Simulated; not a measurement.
# Preparing AlN (P6_3mc) as a host crystal, part 2 of 3

Before any defect goes in: AlN (P6_3mc) at rest, and how it screens a charge.

Plane-wave PAW DFT, LDA; relaxation of the host's cell and atoms (the session's first sound run).

So far. Step 3 (Dielectric tensors of the host): The principal values of the electronic dielectric tensor are 4.45, 4.45 and 4.68. The principal values of the static dielectric tensor are 7.99, 7.99 and 9.48.

### Step 5. Self-consistent run

This step: plane-wave PAW DFT, LDA; single point of the defect-free supercell, a test of its k-points.

System of this step: AlN (P6_3mc). The cell holds 96 atoms: 48 Al and 48 N. Cell: a = 10.700 Å, b = 10.700 Å, c = 9.887 Å, α = 90.0°, β = 90.0°, γ = 120.0°.

Input file pristine.sampling/input.yaml:

```yaml
crystal:
  lattice:
    - [9.2662259246, 5.3498580319, 0.0]
    - [-9.2662259246, 5.3498580319, 0.0]
    - [0.0, 0.0, 9.8868787639]
  atoms:
    - { symbol: Al, position: [0.0, 0.1666666666, 0.2500100846] }
    - { symbol: Al, position: [0.1666666666, 0.0, 0.2500100846] }
    - { symbol: Al, position: [0.3333333334, 0.3333333333, 0.2500100846] }
    - { symbol: Al, position: [0.0, 0.3333333334, 0.5000080336] }
    - { symbol: Al, position: [0.1666666666, 0.1666666667, 0.5000080336] }
    - { symbol: Al, position: [0.3333333334, 0.0, 0.5000080336] }
    - { symbol: "N", position: [0.0, 0.3333333334, 0.1909861174] }
    - { symbol: "N", position: [0.1666666666, 0.1666666667, 0.1909861174] }
    - { symbol: "N", position: [0.3333333334, 0.0, 0.1909861174] }
    - { symbol: "N", position: [0.0, 0.1666666666, 0.4409857644] }
    - { symbol: "N", position: [0.1666666666, 0.0, 0.4409857644] }
    - { symbol: "N", position: [0.3333333334, 0.3333333333, 0.4409857644] }
    - { symbol: Al, position: [0.0, 0.1666666666, 0.7500100846] }
    - { symbol: Al, position: [0.1666666666, 0.0, 0.7500100846] }
    - { symbol: Al, position: [0.3333333334, 0.3333333333, 0.7500100846] }
    - { symbol: Al, position: [0.0, 0.3333333334, 1.0000080335] }
    - { symbol: Al, position: [0.1666666666, 0.1666666667, 1.0000080335] }
    - { symbol: Al, position: [0.3333333334, 0.0, 1.0000080335] }
    - { symbol: "N", position: [0.0, 0.3333333334, 0.6909861175] }
    - { symbol: "N", position: [0.1666666666, 0.1666666667, 0.6909861175] }
    - { symbol: "N", position: [0.3333333334, 0.0, 0.6909861175] }
    - { symbol: "N", position: [0.0, 0.1666666666, 0.9409857644] }
    - { symbol: "N", position: [0.1666666666, 0.0, 0.9409857644] }
    - { symbol: "N", position: [0.3333333334, 0.3333333333, 0.9409857644] }
    - { symbol: Al, position: [0.0, 0.6666666666, 0.2500100846] }
    - { symbol: Al, position: [0.1666666666, 0.5, 0.2500100846] }
    - { symbol: Al, position: [0.3333333334, 0.8333333333, 0.2500100846] }
    - { symbol: Al, position: [0.0, 0.8333333333, 0.5000080336] }
    - { symbol: Al, position: [0.1666666666, 0.6666666667, 0.5000080336] }
    - { symbol: Al, position: [0.3333333334, 0.5, 0.5000080336] }
    - { symbol: "N", position: [0.0, 0.8333333333, 0.1909861174] }
    - { symbol: "N", position: [0.1666666666, 0.6666666667, 0.1909861174] }
    - { symbol: "N", position: [0.3333333334, 0.5, 0.1909861174] }
    - { symbol: "N", position: [0.0, 0.6666666666, 0.4409857644] }
    - { symbol: "N", position: [0.1666666666, 0.5, 0.4409857644] }
    - { symbol: "N", position: [0.3333333334, 0.8333333333, 0.4409857644] }
    - { symbol: Al, position: [0.0, 0.6666666666, 0.7500100846] }
    - { symbol: Al, position: [0.1666666666, 0.5, 0.7500100846] }
    - { symbol: Al, position: [0.3333333334, 0.8333333333, 0.7500100846] }
    - { symbol: Al, position: [0.0, 0.8333333333, 1.0000080335] }
    - { symbol: Al, position: [0.1666666666, 0.6666666667, 1.0000080335] }
    - { symbol: Al, position: [0.3333333334, 0.5, 1.0000080335] }
    - { symbol: "N", position: [0.0, 0.8333333333, 0.6909861175] }
    - { symbol: "N", position: [0.1666666666, 0.6666666667, 0.6909861175] }
    - { symbol: "N", position: [0.3333333334, 0.5, 0.6909861175] }
    - { symbol: "N", position: [0.0, 0.6666666666, 0.9409857644] }
    - { symbol: "N", position: [0.1666666666, 0.5, 0.9409857644] }
    - { symbol: "N", position: [0.3333333334, 0.8333333333, 0.9409857644] }
    - { symbol: Al, position: [0.5, 0.1666666666, 0.2500100846] }
    - { symbol: Al, position: [0.6666666666, 0.0, 0.2500100846] }
    - { symbol: Al, position: [0.8333333333, 0.3333333333, 0.2500100846] }
    - { symbol: Al, position: [0.5, 0.3333333334, 0.5000080336] }
    - { symbol: Al, position: [0.6666666666, 0.1666666667, 0.5000080336] }
    - { symbol: Al, position: [0.8333333333, 0.0, 0.5000080336] }
    - { symbol: "N", position: [0.5, 0.3333333334, 0.1909861174] }
    - { symbol: "N", position: [0.6666666666, 0.1666666667, 0.1909861174] }
    - { symbol: "N", position: [0.8333333333, 0.0, 0.1909861174] }
    - { symbol: "N", position: [0.5, 0.1666666666, 0.4409857644] }
    - { symbol: "N", position: [0.6666666666, 0.0, 0.4409857644] }
    - { symbol: "N", position: [0.8333333333, 0.3333333333, 0.4409857644] }
    - { symbol: Al, position: [0.5, 0.1666666666, 0.7500100846] }
    - { symbol: Al, position: [0.6666666666, 0.0, 0.7500100846] }
    - { symbol: Al, position: [0.8333333333, 0.3333333333, 0.7500100846] }
    - { symbol: Al, position: [0.5, 0.3333333334, 1.0000080335] }
    - { symbol: Al, position: [0.6666666666, 0.1666666667, 1.0000080335] }
    - { symbol: Al, position: [0.8333333333, 0.0, 1.0000080335] }
    - { symbol: "N", position: [0.5, 0.3333333334, 0.6909861175] }
    - { symbol: "N", position: [0.6666666666, 0.1666666667, 0.6909861175] }
    - { symbol: "N", position: [0.8333333333, 0.0, 0.6909861175] }
    - { symbol: "N", position: [0.5, 0.1666666666, 0.9409857644] }
    - { symbol: "N", position: [0.6666666666, 0.0, 0.9409857644] }
    - { symbol: "N", position: [0.8333333333, 0.3333333333, 0.9409857644] }
    - { symbol: Al, position: [0.5, 0.6666666666, 0.2500100846] }
    - { symbol: Al, position: [0.6666666666, 0.5, 0.2500100846] }
    - { symbol: Al, position: [0.8333333333, 0.8333333333, 0.2500100846] }
    - { symbol: Al, position: [0.5, 0.8333333333, 0.5000080336] }
    - { symbol: Al, position: [0.6666666666, 0.6666666667, 0.5000080336] }
    - { symbol: Al, position: [0.8333333333, 0.5, 0.5000080336] }
    - { symbol: "N", position: [0.5, 0.8333333333, 0.1909861174] }
    - { symbol: "N", position: [0.6666666666, 0.6666666667, 0.1909861174] }
    - { symbol: "N", position: [0.8333333333, 0.5, 0.1909861174] }
    - { symbol: "N", position: [0.5, 0.6666666666, 0.4409857644] }
    - { symbol: "N", position: [0.6666666666, 0.5, 0.4409857644] }
    - { symbol: "N", position: [0.8333333333, 0.8333333333, 0.4409857644] }
    - { symbol: Al, position: [0.5, 0.6666666666, 0.7500100846] }
    - { symbol: Al, position: [0.6666666666, 0.5, 0.7500100846] }
    - { symbol: Al, position: [0.8333333333, 0.8333333333, 0.7500100846] }
    - { symbol: Al, position: [0.5, 0.8333333333, 1.0000080335] }
    - { symbol: Al, position: [0.6666666666, 0.6666666667, 1.0000080335] }
    - { symbol: Al, position: [0.8333333333, 0.5, 1.0000080335] }
    - { symbol: "N", position: [0.5, 0.8333333333, 0.6909861175] }
    - { symbol: "N", position: [0.6666666666, 0.6666666667, 0.6909861175] }
    - { symbol: "N", position: [0.8333333333, 0.5, 0.6909861175] }
    - { symbol: "N", position: [0.5, 0.6666666666, 0.9409857644] }
    - { symbol: "N", position: [0.6666666666, 0.5, 0.9409857644] }
    - { symbol: "N", position: [0.8333333333, 0.8333333333, 0.9409857644] }
basis:
  ecutwfc: 420
  xc_grid: 2
hamiltonian:
  xc: lda
kpoints:
  mp_grid: { grid: [1, 1, 1] }
scf:
  occupations: { method: fermi_dirac, width: 0.01 }
  max_iter: 80
```

Started as:

```sh
$ dft run input.yaml --threads 4 --pin off --max-ram 9420MiB --backend cpu --events-out ev --progress --plain --runs-dir out
```

Numbers of over 12 decimals in the logs are rounded to 6 here.

Output:

```text
[...]
Crystal: 96 atoms, lattice volume = 980.244 Å³
Basis set: ecut = 420 eV, 19239 PW (Γ), exchange–correlation on 144×144×144 points (8 copies of the dense FFT grid, shifted against one another)
Bands: 288, of which v1, the nominal top of the filled ones, is band 192 counted from 1 (191 counted from 0)
Symmetry: 288 space group operations
[...]
k-points: 1
[...]
SCF iter   1: F=—  HF=-42713.010305 eV  |F-HF|=—  |Δ(HF+E_count)|=         —  Δρ=9.04e-3  dr2=9.03e-1  ethr=1.77e-3  ⟨swp⟩=6.0  Hψ=1317  notcnv=0  defer=23
[...]
SCF iter   3: F=—  HF=-42712.719062 eV  |F-HF|=—  |Δ(HF+E_count)|=   1.61e-2  Δρ=1.35e-3  dr2=1.03e-2  ethr=1.23e-5  ⟨swp⟩=2.0  Hψ=202  notcnv=0  defer=21
automatic band count: iteration 3 solves 222 bands in place of 288: the levels show a gap, and the empty bands left out lie too high to hold charge; the band table lists the bands solved (type scf.n_extra_bands for more)
SCF iter   4: F=—  HF=-42712.714704 eV  |F-HF|=—  |Δ(HF+E_count)|=   4.36e-3  Δρ=1.13e-4  dr2=6.75e-5  ethr=2.69e-6  ⟨swp⟩=2.0  Hψ=392  notcnv=0  defer=21
[...]
SCF iter   6: F=-42712.715727 eV  HF=-42712.715727 eV  |F-HF|=2.22e-9  |Δ(HF+E_count)|=   7.04e-7  Δρ=1.47e-6  dr2=1.28e-8  ethr=2.55e-10  ⟨swp⟩=2.0  Hψ=418  notcnv=0
SCF 1 converged in 6 iterations: F = -42712.715727 eV  dr2 = 1.28e-8
[...]
SCF converged after 6 iterations
Free energy (F): -42712.715727 eV
[...]
Internal energy: -42712.715727 eV  (E = F + TS)
E sigma→0 (E₀):  -42712.715727 eV
Fermi energy:    9.313400 eV
[...]
```

Wall time 4.3 s (4 threads of Arm Neoverse V1, shared host); peak memory 0.99 GiB.

Numbers from this step:

| Property | Result |
| --- | --- |
| energy over dense mesh | 0.004446 eV/atom |

### Step 6. Defect free supercell relaxed from its symmetric sites

This cell, the one that will hold the defects, is built from the relaxed host. Its coarser k-points can move the atoms a little, so it is relaxed from the symmetric sites, as the reference for the test of stability.

This step: plane-wave PAW DFT, LDA; relaxation of the defect-free supercell from its symmetric sites.

pristine.symmetric/input.yaml, as its differences from pristine.sampling/input.yaml of step 5:

```diff
@@ -112 +112,12 @@
   max_iter: 80
+output:
+  forces: true
+relax:
+  f_tol: 0.01
+  max_steps: 60
+  escape_saddle: false
+checkpoint:
+  write: "../pristine.symmetric.run"
+  compress: false
+  write_wavefunctions: false
+  write_every: 100000
```

Output:

```text
[...]
Crystal: 96 atoms, lattice volume = 980.244 Å³
Basis set: ecut = 420 eV, 19239 PW (Γ), exchange–correlation on 144×144×144 points (8 copies of the dense FFT grid, shifted against one another)
Bands: 288, of which v1, the nominal top of the filled ones, is band 192 counted from 1 (191 counted from 0)
Symmetry: 288 space group operations
[...]
k-points: 1
[...]
SCF iter   1: F=—  HF=-42713.010305 eV  |F-HF|=—  |Δ(HF+E_count)|=         —  Δρ=9.04e-3  dr2=9.03e-1  ethr=1.77e-3  ⟨swp⟩=6.0  Hψ=1317  notcnv=0  defer=23
[...]
SCF iter   6: F=-42712.715727 eV  HF=-42712.715727 eV  |F-HF|=3.27e-10  |Δ(HF+E_count)|=   4.76e-7  Δρ=1.35e-6  dr2=9.53e-9  ethr=4.34e-10  ⟨swp⟩=2.0  Hψ=685  notcnv=0
SCF 1 converged in 6 iterations: F = -42712.715727 eV  dr2 = 9.53e-9
[...]
relax step   1: F+E_penalty+E_count = -42712.71572726 eV  Δ(F+E_penalty+E_count) = +0.000e0 eV  max|allowed force component| = 1.182e-2 eV/Å  Δτ_max = 0.0000 Å  (6 SCF iters, dr2 threshold 2.50e-6 eV, accepted)
[...]
SCF iter   3: F=-42712.715842 eV  HF=-42712.715842 eV  |F-HF|=2.83e-9  |Δ(HF+E_count)|=   6.20e-7  Δρ=1.54e-6  dr2=1.31e-8  ethr=2.60e-11  ⟨swp⟩=2.0  Hψ=876  notcnv=0
SCF 2 converged in 3 iterations: F = -42712.715842 eV  dr2 = 1.31e-8
relax step   2: F+E_penalty+E_count = -42712.71584210 eV  Δ(F+E_penalty+E_count) = -1.148e-4 eV  max|allowed force component| = 8.790e-3 eV/Å  Δτ_max = 0.0001 Å  (3 SCF iters, accepted)
SCF converged after 3 iterations
Free energy (F): -42712.715842 eV
[...]
Internal energy: -42712.715842 eV  (E = F + TS)
E sigma→0 (E₀):  -42712.715842 eV
Fermi energy:    9.313805 eV
[...]
--- Forces (eV/Å), atoms counted from 1 ---
  atom   1  Al    -0.00000000     0.00000000    -0.00878307
  atom   2  Al    -0.00000000    -0.00000000    -0.00878307
  atom   3  Al    -0.00000000    -0.00000000    -0.00878307
  atom   4  Al     0.00000000    -0.00000000    -0.00878307
  atom   5  Al     0.00000000    -0.00000000    -0.00878307
  atom   6  Al     0.00000000    -0.00000000    -0.00878307
  atom   7  N     -0.00000000    -0.00000000     0.00879673
  atom   8  N     -0.00000000    -0.00000000     0.00879673
  atom   9  N     -0.00000000    -0.00000000     0.00879673
  atom  10  N      0.00000000     0.00000000     0.00879673
  atom  11  N      0.00000000     0.00000000     0.00879673
  atom  12  N     -0.00000000     0.00000000     0.00879673
  atom  13  Al    -0.00000000     0.00000000    -0.00878307
  atom  14  Al    -0.00000000     0.00000000    -0.00878307
  atom  15  Al    -0.00000000    -0.00000000    -0.00878307
  atom  16  Al     0.00000000     0.00000000    -0.00878307
  atom  17  Al     0.00000000    -0.00000000    -0.00878307
  atom  18  Al     0.00000000     0.00000000    -0.00878307
  atom  19  N     -0.00000000    -0.00000000     0.00879673
  atom  20  N     -0.00000000    -0.00000000     0.00879673
  atom  21  N     -0.00000000    -0.00000000     0.00879673
  atom  22  N      0.00000000     0.00000000     0.00879673
  atom  23  N      0.00000000     0.00000000     0.00879673
  atom  24  N     -0.00000000     0.00000000     0.00879673
  atom  25  Al    -0.00000000     0.00000000    -0.00878307
  atom  26  Al    -0.00000000    -0.00000000    -0.00878307
  atom  27  Al    -0.00000000    -0.00000000    -0.00878307
  atom  28  Al     0.00000000     0.00000000    -0.00878307
  atom  29  Al     0.00000000    -0.00000000    -0.00878307
  atom  30  Al     0.00000000     0.00000000    -0.00878307
  atom  31  N      0.00000000    -0.00000000     0.00879673
  atom  32  N     -0.00000000    -0.00000000     0.00879673
  atom  33  N     -0.00000000    -0.00000000     0.00879673
  atom  34  N      0.00000000     0.00000000     0.00879673
  atom  35  N      0.00000000     0.00000000     0.00879673
  atom  36  N      0.00000000     0.00000000     0.00879673
  atom  37  Al    -0.00000000     0.00000000    -0.00878307
  atom  38  Al    -0.00000000    -0.00000000    -0.00878307
  atom  39  Al    -0.00000000    -0.00000000    -0.00878307
  atom  40  Al     0.00000000     0.00000000    -0.00878307
[...]
atom  85  Al    -0.00000000    -0.00000000    -0.00878307
  atom  86  Al    -0.00000000     0.00000000    -0.00878307
  atom  87  Al    -0.00000000    -0.00000000    -0.00878307
  atom  88  Al     0.00000000     0.00000000    -0.00878307
  atom  89  Al     0.00000000     0.00000000    -0.00878307
  atom  90  Al     0.00000000     0.00000000    -0.00878307
  atom  91  N     -0.00000000    -0.00000000     0.00879673
  atom  92  N      0.00000000    -0.00000000     0.00879673
  atom  93  N     -0.00000000    -0.00000000     0.00879673
  atom  94  N      0.00000000     0.00000000     0.00879673
  atom  95  N     -0.00000000     0.00000000     0.00879673
  atom  96  N      0.00000000     0.00000000     0.00879673
  max |Σ_I F_I| component: 6.56e-4 eV/Å
--- Relaxed structure (2 steps of the walk, 2 accepted, 0 SCFs on fresh bases) ---
  F+E_penalty+E_count = -42712.71584210 eV   max|allowed force component| = 8.790e-3 eV/Å
  atoms:
    - { symbol: Al, position: [-2.7755575615628914e-17, 0.166667, 0.249997] }
    - { symbol: Al, position: [0.166667, 0.0, 0.249997] }
    - { symbol: Al, position: [0.333333, 0.333333, 0.249997] }
    - { symbol: Al, position: [-5.551115123125783e-17, 0.333333, 0.499997] }
    - { symbol: Al, position: [0.166667, 0.166667, 0.499997] }
    - { symbol: Al, position: [0.333333, 0.0, 0.499997] }
    - { symbol: N, position: [-5.551115123125783e-17, 0.333333, 0.190998] }
    - { symbol: N, position: [0.166667, 0.166667, 0.190998] }
    - { symbol: N, position: [0.333333, 0.0, 0.190998] }
    - { symbol: N, position: [-2.7755575615628914e-17, 0.166667, 0.440998] }
    - { symbol: N, position: [0.166667, 0.0, 0.440998] }
    - { symbol: N, position: [0.333333, 0.333333, 0.440998] }
    - { symbol: Al, position: [-2.7755575615628914e-17, 0.166667, 0.749997] }
    - { symbol: Al, position: [0.166667, 0.0, 0.749997] }
    - { symbol: Al, position: [0.333333, 0.333333, 0.749997] }
    - { symbol: Al, position: [-5.551115123125783e-17, 0.333333, 0.999997] }
    - { symbol: Al, position: [0.166667, 0.166667, 0.999997] }
    - { symbol: Al, position: [0.333333, 0.0, 0.999997] }
    - { symbol: N, position: [-5.551115123125783e-17, 0.333333, 0.690998] }
    - { symbol: N, position: [0.166667, 0.166667, 0.690998] }
    - { symbol: N, position: [0.333333, 0.0, 0.690998] }
    - { symbol: N, position: [-2.7755575615628914e-17, 0.166667, 0.940998] }
    - { symbol: N, position: [0.166667, 0.0, 0.940998] }
    - { symbol: N, position: [0.333333, 0.333333, 0.940998] }
    - { symbol: Al, position: [-5.551115123125783e-17, 0.666667, 0.249997] }
    - { symbol: Al, position: [0.166667, 0.5, 0.249997] }
    - { symbol: Al, position: [0.333333, 0.833333, 0.249997] }
    - { symbol: Al, position: [-5.551115123125783e-17, 0.833333, 0.499997] }
    - { symbol: Al, position: [0.166667, 0.666667, 0.499997] }
    - { symbol: Al, position: [0.333333, 0.5, 0.499997] }
    - { symbol: N, position: [-5.551115123125783e-17, 0.833333, 0.190998] }
    - { symbol: N, position: [0.166667, 0.666667, 0.190998] }
    - { symbol: N, position: [0.333333, 0.5, 0.190998] }
    - { symbol: N, position: [-5.551115123125783e-17, 0.666667, 0.440998] }
    - { symbol: N, position: [0.166667, 0.5, 0.440998] }
    - { symbol: N, position: [0.333333, 0.833333, 0.440998] }
    - { symbol: Al, position: [-5.551115123125783e-17, 0.666667, 0.749997] }
    - { symbol: Al, position: [0.166667, 0.5, 0.749997] }
    - { symbol: Al, position: [0.333333, 0.833333, 0.749997] }
    - { symbol: Al, position: [-5.551115123125783e-17, 0.833333, 0.999997] }
    - { symbol: Al, position: [0.166667, 0.666667, 0.999997] }
    - { symbol: Al, position: [0.333333, 0.5, 0.999997] }
    - { symbol: N, position: [-5.551115123125783e-17, 0.833333, 0.690998] }
    - { symbol: N, position: [0.166667, 0.666667, 0.690998] }
    - { symbol: N, position: [0.333333, 0.5, 0.690998] }
    - { symbol: N, position: [-5.551115123125783e-17, 0.666667, 0.940998] }
    - { symbol: N, position: [0.166667, 0.5, 0.940998] }
    - { symbol: N, position: [0.333333, 0.833333, 0.940998] }
    - { symbol: Al, position: [0.5, 0.166667, 0.249997] }
    - { symbol: Al, position: [0.666667, -5.551115123125783e-17, 0.249997] }
    - { symbol: Al, position: [0.833333, 0.333333, 0.249997] }
    - { symbol: Al, position: [0.5, 0.333333, 0.499997] }
    - { symbol: Al, position: [0.666667, 0.166667, 0.499997] }
    - { symbol: Al, position: [0.833333, 0.0, 0.499997] }
    - { symbol: N, position: [0.5, 0.333333, 0.190998] }
    - { symbol: N, position: [0.666667, 0.166667, 0.190998] }
    - { symbol: N, position: [0.833333, 0.0, 0.190998] }
    - { symbol: N, position: [0.5, 0.166667, 0.440998] }
    - { symbol: N, position: [0.666667, -5.551115123125783e-17, 0.440998] }
    - { symbol: N, position: [0.833333, 0.333333, 0.440998] }
    - { symbol: Al, position: [0.5, 0.166667, 0.749997] }
    - { symbol: Al, position: [0.666667, -5.551115123125783e-17, 0.749997] }
    - { symbol: Al, position: [0.833333, 0.333333, 0.749997] }
    - { symbol: Al, position: [0.5, 0.333333, 0.999997] }
    - { symbol: Al, position: [0.666667, 0.166667, 0.999997] }
    - { symbol: Al, position: [0.833333, 0.0, 0.999997] }
    - { symbol: N, position: [0.5, 0.333333, 0.690998] }
    - { symbol: N, position: [0.666667, 0.166667, 0.690998] }
    - { symbol: N, position: [0.833333, 0.0, 0.690998] }
    - { symbol: N, position: [0.5, 0.166667, 0.940998] }
    - { symbol: N, position: [0.666667, -5.551115123125783e-17, 0.940998] }
    - { symbol: N, position: [0.833333, 0.333333, 0.940998] }
    - { symbol: Al, position: [0.500000, 0.666667, 0.249997] }
    - { symbol: Al, position: [0.666667, 0.500000, 0.249997] }
    - { symbol: Al, position: [0.833333, 0.833333, 0.249997] }
    - { symbol: Al, position: [0.500000, 0.833333, 0.499997] }
    - { symbol: Al, position: [0.666667, 0.666667, 0.499997] }
    - { symbol: Al, position: [0.833333, 0.5, 0.499997] }
    - { symbol: N, position: [0.500000, 0.833333, 0.190998] }
    - { symbol: N, position: [0.666667, 0.666667, 0.190998] }
    - { symbol: N, position: [0.833333, 0.5, 0.190998] }
    - { symbol: N, position: [0.500000, 0.666667, 0.440998] }
    - { symbol: N, position: [0.666667, 0.500000, 0.440998] }
    - { symbol: N, position: [0.833333, 0.833333, 0.440998] }
    - { symbol: Al, position: [0.500000, 0.666667, 0.749997] }
    - { symbol: Al, position: [0.666667, 0.500000, 0.749997] }
    - { symbol: Al, position: [0.833333, 0.833333, 0.749997] }
    - { symbol: Al, position: [0.500000, 0.833333, 0.999997] }
    - { symbol: Al, position: [0.666667, 0.666667, 0.999997] }
    - { symbol: Al, position: [0.833333, 0.5, 0.999997] }
    - { symbol: N, position: [0.500000, 0.833333, 0.690998] }
    - { symbol: N, position: [0.666667, 0.666667, 0.690998] }
    - { symbol: N, position: [0.833333, 0.5, 0.690998] }
    - { symbol: N, position: [0.500000, 0.666667, 0.940998] }
    - { symbol: N, position: [0.666667, 0.500000, 0.940998] }
    - { symbol: N, position: [0.833333, 0.833333, 0.940998] }
```

The job ended after 9.4 s (4 threads; peak memory 1 GiB).

Hardly anything moved in the relaxation; the energy changed by under 0.2 meV an atom.

(Part 2 of 3 ends here.)

[Logs are printed without paths, hosts, clocks, repeated set-up lines and the standing remarks that a program may print on its own settings, such as how far it seeks lower states.]

[Hosts, paths, dates, database ids (printed as entryN), source tags and the programs' standing remarks are cut or masked in the printed files.]

[Runs of the host that timed out are not shown.]

[For some hosts the program warned that the k-mesh of the response run may be too coarse for force constants and the static dielectric constant; such warnings are not always shown.]
